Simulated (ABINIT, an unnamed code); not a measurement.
## CaS (Oldhamite): G0W0 on several meshes in ABINIT

Wanted: mesh dependence and cost of G0W0 for CaS (Oldhamite).

Main program and level: ABINIT 10.8.3; PBE and many-body steps on it, plane waves.

The database entry behind the starting cell differs from later determinations by our own check (0.1 to 0.3 % short, probably kX units), so it need not match the best structure at ambient conditions.

## (1) The structure

It takes space group Fm-3m (No. 225, cubic). The conventional cell has a = 5.686 Å, b = 5.686 Å, c = 5.686 Å, α = 90.00°, β = 90.00°, γ = 90.00°. Ca has 6 S at 2.84 Å nearest. S has 6 Ca at 2.84 Å nearest. Farther neighbours and most contacts between anions are not listed.

The cell and positions come from the Crystallography Open Database and are kept as given unless a step says otherwise.

## (2) Empty states on the mesh, 6×6×6 mesh, 850 bands

This step: ABINIT 10.8.3; DFT, PBE, plane waves, norm-conserving pseudopotentials.

The sums over transitions need many empty states on a uniform mesh; this step solves for them.

run.abi reads:

```
acell 3*1.0 Angstrom
rprim 
  -0.000000000000 2.843000000000 2.843000000000
  2.843000000000 0.000000000000 2.843000000000
  2.843000000000 2.843000000000 0.000000000000
ntypat 2
znucl 20 16
natom 2
typat 1 2
xred 
  0.000000000000 0.000000000000 0.000000000000
  0.500000000000 0.500000000000 0.500000000000
pp_dirpath "pseudos"
pseudos "Ca.upf, S.upf"
ecut 28
ngkpt 6 6 6
nshiftk 1
shiftk 0 0 0
kptopt 1
chksymbreak 0
irdden 1
istwfk *1
nband 850
prtvol 0
optdriver 6
gwr_task "HDIAGO"
paral_kgb 0
occopt 1
indata_prefix "in"
outdata_prefix "out"
tmpdata_prefix "tmp"
```

Command:

```bash
OMP_NUM_THREADS=1 mpirun -n 4 abinit run.abi > log
```

What it wrote:

```text
.Version 10.8.3 of ABINIT. v10.8.2 released Aug 2026.

 Symmetries : space group Fm -3 m (#225); Bravais cF (face-center cubic)
[... echo of the input left out ...]
== DATASET  1 ==================================================================
-   mpi_nproc: 4, omp_nthreads: 1 (-1 if OMP is not activated)

--- !DatasetInfo
iteration_state: {dtset: 1, }
dimensions: {natom: 2, nkpt: 16, mband: 850, nsppol: 1, nspinor: 1, nspden: 1, mpw: 2210, }
cutoff_energies: {ecut:  28.0, pawecutdg:  -1.0, }
[...]
Indirect band gap semiconductor
 Fundamental gap:     2.353 (eV)
   VBM:     4.216 (eV) at k: [ 0.0000E+00,  0.0000E+00,  0.0000E+00]
   CBM:     6.569 (eV) at k: [ 5.0000E-01,  5.0000E-01,  0.0000E+00]
 Direct gap:         3.162 (eV) at k: [ 5.0000E-01,  5.0000E-01,  0.0000E+00]

== END DATASET(S) ==============================================================
================================================================================

 -outvars: echo values of variables after computation  --------
           etotal      0.0000000000E+00
            nband         850
             nkpt          16
          spgroup         225
 [... the other variables as echoed above ...]

 Calculation completed.
```

The job ended after 31 s (4 MPI ranks of Intel Xeon Platinum 8488C (Sapphire Rapids), shared host; peak memory 1.5 GiB; 2.1 min of CPU time).

This step gave:

```
gap                                                           : 2.353 eV
k of the valence top                                          : 0, 0, 0
k of the conduction bottom                                    : 0.5, 0.5, 0
least direct gap                                              : 3.162 eV
k points computed                                             : 16
lowest point of the top converged band, above the valence top : 381.4318 eV
```

On this mesh the gap is 2.353 eV.

The density comes from a self-consistent run that is not shown.

## (3) Screening, 6×6×6 mesh, 348 bands, screening to 283 eV

The RPA dielectric matrix is built and inverted for each q.

This step: RPA screening on PBE, plane waves, norm-conserving pseudopotentials.

run.abi: that of step 2 with these lines changed.

```diff
@@ -20,10 +20,11 @@
 chksymbreak 0
-irdden 1
 istwfk *1
-nband 850
-prtvol 0
-optdriver 6
-gwr_task "HDIAGO"
-paral_kgb 0
 occopt 1
+irdwfk 1
+optdriver 3
+nband 348
+ecuteps 10.4
+inclvkb 2
+awtr 1
+symchi 1
 indata_prefix "in"
```

What it wrote:

```text
.Version 10.8.3 of ABINIT. v10.8.2 released Aug 2026.

 Symmetries : space group Fm -3 m (#225); Bravais cF (face-center cubic)
[... echo of the input left out ...]
== DATASET  1 ==================================================================
-   mpi_nproc: 4, omp_nthreads: 1 (-1 if OMP is not activated)

--- !DatasetInfo
iteration_state: {dtset: 1, }
dimensions: {natom: 2, nkpt: 16, mband: 348, nsppol: 1, nspinor: 1, nspden: 1, mpw: 2210, }
cutoff_energies: {ecut:  28.0, pawecutdg:  -1.0, }
electrons: {nelect:   1.60000000E+01, charge:   0.00000000E+00, occopt:   1.00000000E+00, tsmear:   1.00000000E-02, }

 SCREENING: Calculation of the susceptibility and dielectric matrices

 Based on a program developped by R.W. Godby, V. Olevano, G. Onida, and L. Reining.
 Incorporated in ABINIT by V. Olevano, G.-M. Rignanese, and M. Torrent.
.Using double precision arithmetic ; gwpc =  8

[... cell and pseudopotentials left out ...]
--------------------------------------------------------------------------------

 ==== K-mesh for the wavefunctions ====
 Number of points in the irreducible wedge :    16
[... list of points left out ...]
 Together with 48 symmetry operations and time-reversal symmetry
 yields   216 points in the full Brillouin Zone.

 ==== Q-mesh for the screening function ====
 Number of points in the irreducible wedge :    16
[... list of points left out ...]
 Together with 48 symmetry operations and time-reversal symmetry
 yields   216 points in the full Brillouin Zone.

 setmesh: FFT mesh size selected  =    30x   30x   30
          total number of points  =        27000

 vcoul_init : cutoff-mode = AUXILIARY_FUNCTION
 q-points for optical limit:   1
     1)      0.000010    0.000020    0.000030

- screening: taking advantage of time-reversal symmetry
- Maximum band index for partially occupied states nbvw = 8
- Remaining bands to be divided among processors   nbcw = 340
- Number of bands treated by each node ~85

 Number of electrons calculated from density =   16.0000; Expected =   16.0000
 average of density, n =  0.051590
 r_s =    1.6664
 omega_plasma =   21.9097 [eV]

 calculating chi0 at frequencies [eV] :
  1    0.000000E+00    0.000000E+00
  2    0.000000E+00    2.190973E+01

--------------------------------------------------------------------------------
  q-point number  1        q = ( 0.000000, 0.000000, 0.000000) [r.l.u.]
--------------------------------------------------------------------------------
[... chi0 elements left out ...]
 For q-point:  0.000010 0.000020 0.000030
  dielectric constant =   4.7044
  dielectric constant without local fields =   5.5363

  Average fulfillment of the sum rule on Im[epsilon] for q-point    1 :     87.53  [%]
[... wings left out ...]
  q-point number  2        q = ( 0.166667, 0.000000, 0.000000) [r.l.u.]
--------------------------------------------------------------------------------
[... chi0 elements left out ...]
  Average fulfillment of the sum rule on Im[epsilon] for q-point    2 :     88.30  [%]

 [... 14 further q-points ...]
```

Wall time 11 min (4 MPI ranks); peak memory 3.5 GiB; 43 min of CPU time.

This step gave:

```yaml
eps_infinity_with_local_fields_on_this_mesh_along_the_program_s_q_direction: 4.704
the_same_without_local_fields: 5.536
plasma_frequency: 21.91 eV
plane_waves_in_the_screening_matrix: 531
```

Local fields lower ε∞ by 15 %.

## (4) 6×6×6

The self-energy is evaluated for the states that the input lists, and the levels follow from it, in one-shot runs by the linearised quasiparticle equation.

This step: G0W0 on PBE, plane waves, norm-conserving pseudopotentials.

run.abi: that of step 3 with these lines changed.

```diff
@@ -23,8 +23,17 @@
 irdwfk 1
-optdriver 3
+optdriver 4
 nband 348
+gwcalctyp 0
+ecutsigx 28
+symsigma 1
+nkptgw 2
+kptgw 
+  0.0000000000 0.0000000000 0.0000000000
+  0.5000000000 0.5000000000 0.0000000000
+bdgw 
+  6 11
+  7 10
 ecuteps 10.4
-inclvkb 2
-awtr 1
-symchi 1
+irdscr 1
+ppmodel 1
 indata_prefix "in"
```

What it wrote:

```text
.Version 10.8.3 of ABINIT. v10.8.2 released Aug 2026.

 Symmetries : space group Fm -3 m (#225); Bravais cF (face-center cubic)
[... echo of the input left out ...]
== DATASET  1 ==================================================================
-   mpi_nproc: 4, omp_nthreads: 1 (-1 if OMP is not activated)

--- !DatasetInfo
iteration_state: {dtset: 1, }
dimensions: {natom: 2, nkpt: 16, mband: 348, nsppol: 1, nspinor: 1, nspden: 1, mpw: 2210, }
cutoff_energies: {ecut:  28.0, pawecutdg:  -1.0, }
electrons: {nelect:   1.60000000E+01, charge:   0.00000000E+00, occopt:   1.00000000E+00, tsmear:   1.00000000E-02, }

 SIGMA: Calculation of the GW corrections

 Based on a program developped by R.W. Godby, V. Olevano, G. Onida, and L. Reining.
 Incorporated in ABINIT by V. Olevano, G.-M. Rignanese, and M. Torrent.
.Using double precision arithmetic ; gwpc =  8

[... cell and pseudopotentials left out ...]
--------------------------------------------------------------------------------

 ==== K-mesh for the wavefunctions ====
 Number of points in the irreducible wedge :    16
[... list of points left out ...]
 Together with 48 symmetry operations and time-reversal symmetry
 yields   216 points in the full Brillouin Zone.

 ==== Q-mesh for screening function ====
 Number of points in the irreducible wedge :    16
[... list of points left out ...]
 Together with 48 symmetry operations and time-reversal symmetry
 yields   216 points in the full Brillouin Zone.

 vcoul_init : cutoff-mode = AUXILIARY_FUNCTION
 q-points for optical limit:   1
     1)      0.000010    0.000020    0.000030
 setmesh: FFT mesh size selected  =    40x   40x   40
          total number of points  =        64000

 Number of electrons calculated from density =   16.0000; Expected =   16.0000
 average of density, n =  0.051590
 r_s =    1.6664
 omega_plasma =   21.9097 [eV]

 === KS Band Gaps ===
  >>>> For spin  1
   Minimum direct gap =   3.1624 [eV], located at k-point      :   0.5000  0.5000  0.0000
   Fundamental gap    =   2.3533 [eV], Top of valence bands at :   0.0000  0.0000  0.0000
                                       Bottom of conduction at :   0.5000  0.5000  0.0000
 SIGMA fundamental parameters:
 PLASMON POLE MODEL  1
 number of plane-waves for SigmaX                 2133
 number of plane-waves for SigmaC and W            531
 number of plane-waves for wavefunctions          2133
 number of bands                                   348
 number of independent spin polarizations            1
 number of spinorial components                      1
 number of k-points in IBZ                          16
 number of q-points in IBZ                          16
 number of symmetry operations                      48
 number of k-points in BZ                          216
 number of q-points in BZ                          216
 number of frequencies for dSigma/dE                 9
 frequency step for dSigma/dE [eV]                0.25
 number of omega for Sigma on real axis              0
 max omega for Sigma on real axis  [eV]           0.00
 zcut for avoiding poles [eV]                     0.10

 EPSILON^-1 parameters (SCR file):
 dimension of the eps^-1 matrix on file            531
 dimension of the eps^-1 matrix used               531
 number of plane-waves for wavefunctions          2133
 number of bands                                   348
 number of q-points in IBZ                          16
 number of frequencies                               2
 number of real frequencies                          1
 number of imag frequencies                          1

 matrix elements of self-energy operator (all in [eV])

 Perturbative Calculation

--- !SelfEnergy_ee
iteration_state: {dtset: 1, }
kpoint     : [   0.000,    0.000,    0.000, ]
spin       : 1
KS_gap     :    4.163
QP_gap     :    6.572
Delta_QP_KS:    2.409
data: !SigmaeeData |
     Band     E0 <VxcDFT>   SigX SigC(E0)      Z dSigC/dE  Sig(E)    E-E0       E
        6   4.216 -13.121 -16.165   1.407   0.782  -0.279 -14.400  -1.279   2.937
        7   4.216 -13.121 -16.165   1.407   0.782  -0.279 -14.400  -1.279   2.937
        8   4.216 -13.121 -16.165   1.407   0.782  -0.279 -14.400  -1.279   2.937
        9   8.379 -12.202  -6.230  -4.574   0.808  -0.238 -11.073   1.130   9.508
       10   8.379 -12.202  -6.230  -4.574   0.808  -0.238 -11.073   1.130   9.508
       11   8.379 -12.202  -6.230  -4.574   0.808  -0.238 -11.073   1.130   9.508

--- !SelfEnergy_ee
iteration_state: {dtset: 1, }
kpoint     : [   0.500,    0.500,    0.000, ]
spin       : 1
KS_gap     :    3.162
QP_gap     :    5.196
Delta_QP_KS:    2.034
data: !SigmaeeData |
     Band     E0 <VxcDFT>   SigX SigC(E0)      Z dSigC/dE  Sig(E)    E-E0       E
        7   3.407 -12.647 -16.072   1.683   0.779  -0.283 -14.004  -1.358   2.049
        8   3.407 -12.647 -16.072   1.683   0.779  -0.283 -14.004  -1.358   2.049
        9   6.569 -10.205  -5.492  -3.887   0.818  -0.222  -9.529   0.676   7.245
       10   9.816 -15.060  -8.148  -4.913   0.800  -0.250 -13.461   1.598  11.414

== END DATASET(S) ==============================================================
================================================================================

 -outvars: echo values of variables after computation  --------
           etotal      0.0000000000E+00
            nband         348
             nkpt          16
          spgroup         225
 [... the other variables as echoed above ...]

 Calculation completed.
```

It took 3.3 min on 4 MPI ranks; peak memory 4.1 GiB.

This step gave:

```yaml
g0w0_gap_on_the_points_computed: 4.308 eV
starting_gap_on_the_mesh: 2.353 eV
k_of_the_valence_top: 0, 0, 0
k_of_the_conduction_bottom: 0.5, 0.5, 0
z_at_the_valence_top: 0.782
z_at_the_conduction_bottom: 0.818
least_direct_g0w0_gap_on_the_computed_points: 5.196 eV
```

The gap on the mesh goes from 2.35 eV to 4.31 eV, a correction of +1.95 eV.

## (5) Empty states on the mesh, 4×4×4 mesh, 356 bands

This step: DFT, PBE, plane waves, norm-conserving pseudopotentials.

run.abi: that of step 4 with these lines changed.

```diff
@@ -15,3 +15,3 @@
 ecut 28
-ngkpt 6 6 6
+ngkpt 4 4 4
 nshiftk 1
@@ -20,20 +20,10 @@
 chksymbreak 0
+irdden 1
 istwfk *1
+nband 356
+prtvol 0
+optdriver 6
+gwr_task "HDIAGO"
+paral_kgb 0
 occopt 1
-irdwfk 1
-optdriver 4
-nband 348
-gwcalctyp 0
-ecutsigx 28
-symsigma 1
-nkptgw 2
-kptgw 
-  0.0000000000 0.0000000000 0.0000000000
-  0.5000000000 0.5000000000 0.0000000000
-bdgw 
-  6 11
-  7 10
-ecuteps 10.4
-irdscr 1
-ppmodel 1
 indata_prefix "in"
```

What it wrote:

```text
[banner, memory and clock lines left out]
.Version 10.8.3 of ABINIT. v10.8.2 released Aug 2026.

 Symmetries : space group Fm -3 m (#225); Bravais cF (face-center cubic)
[... echo of the input left out ...]
== DATASET  1 ==================================================================
-   mpi_nproc: 4, omp_nthreads: 1 (-1 if OMP is not activated)

--- !DatasetInfo
iteration_state: {dtset: 1, }
dimensions: {natom: 2, nkpt: 8, mband: 356, nsppol: 1, nspinor: 1, nspden: 1, mpw: 2209, }
cutoff_energies: {ecut:  28.0, pawecutdg:  -1.0, }
[...]
Integrated=    1.6000E+01

 === KS gaps after direct diagonalization ===
 Indirect band gap semiconductor
 Fundamental gap:     2.353 (eV)
   VBM:     4.216 (eV) at k: [ 0.0000E+00,  0.0000E+00,  0.0000E+00]
   CBM:     6.569 (eV) at k: [ 5.0000E-01,  5.0000E-01,  0.0000E+00]
 Direct gap:         3.162 (eV) at k: [ 5.0000E-01,  5.0000E-01,  0.0000E+00]

== END DATASET(S) ==============================================================

 -outvars: echo values of variables after computation  --------
           etotal      0.0000000000E+00
            nband         356
             nkpt           8
          spgroup         225
 [... the other variables as echoed above ...]

 Calculation completed.
```

The job ended after 14 s (4 MPI ranks; peak memory 1.4 GiB; 56 s of CPU time).

Numbers from this step:

* gap: 2.353 eV
* k of the valence top: 0, 0, 0
* k of the conduction bottom: 0.5, 0.5, 0
* least direct gap: 3.162 eV
* k points computed: 8
* lowest point of the top converged band, above the valence top: 207.9006 eV

On this mesh the gap is 2.353 eV.

(Continued in part 2 of 2.)

[Paths, hosts, dates, memory and timing lines, banners, echoed tables and standing remarks are left out of the program output.]

[Logs are printed without paths, hosts, clocks, repeated set-up lines and the standing remarks that a program may print on its own settings, such as how far it seeks lower states.]

[Runs of the session that timed out or met a known fault of the program may be left out.]

[Hosts, paths, dates, database ids (printed as entryN), source tags and the programs' standing remarks are cut or masked in the printed files.]

[G0W0 gaps are taken among the corrected bands and points alone; a level outside them can change the order at an edge.]

[Where the unnamed code stands beside ABINIT at settings called matched, ABINIT's density can come from a denser mesh and the files from another edition; pairs whose starting gaps differed by over 0.03 eV were left out, so agreement reads better than it is.]
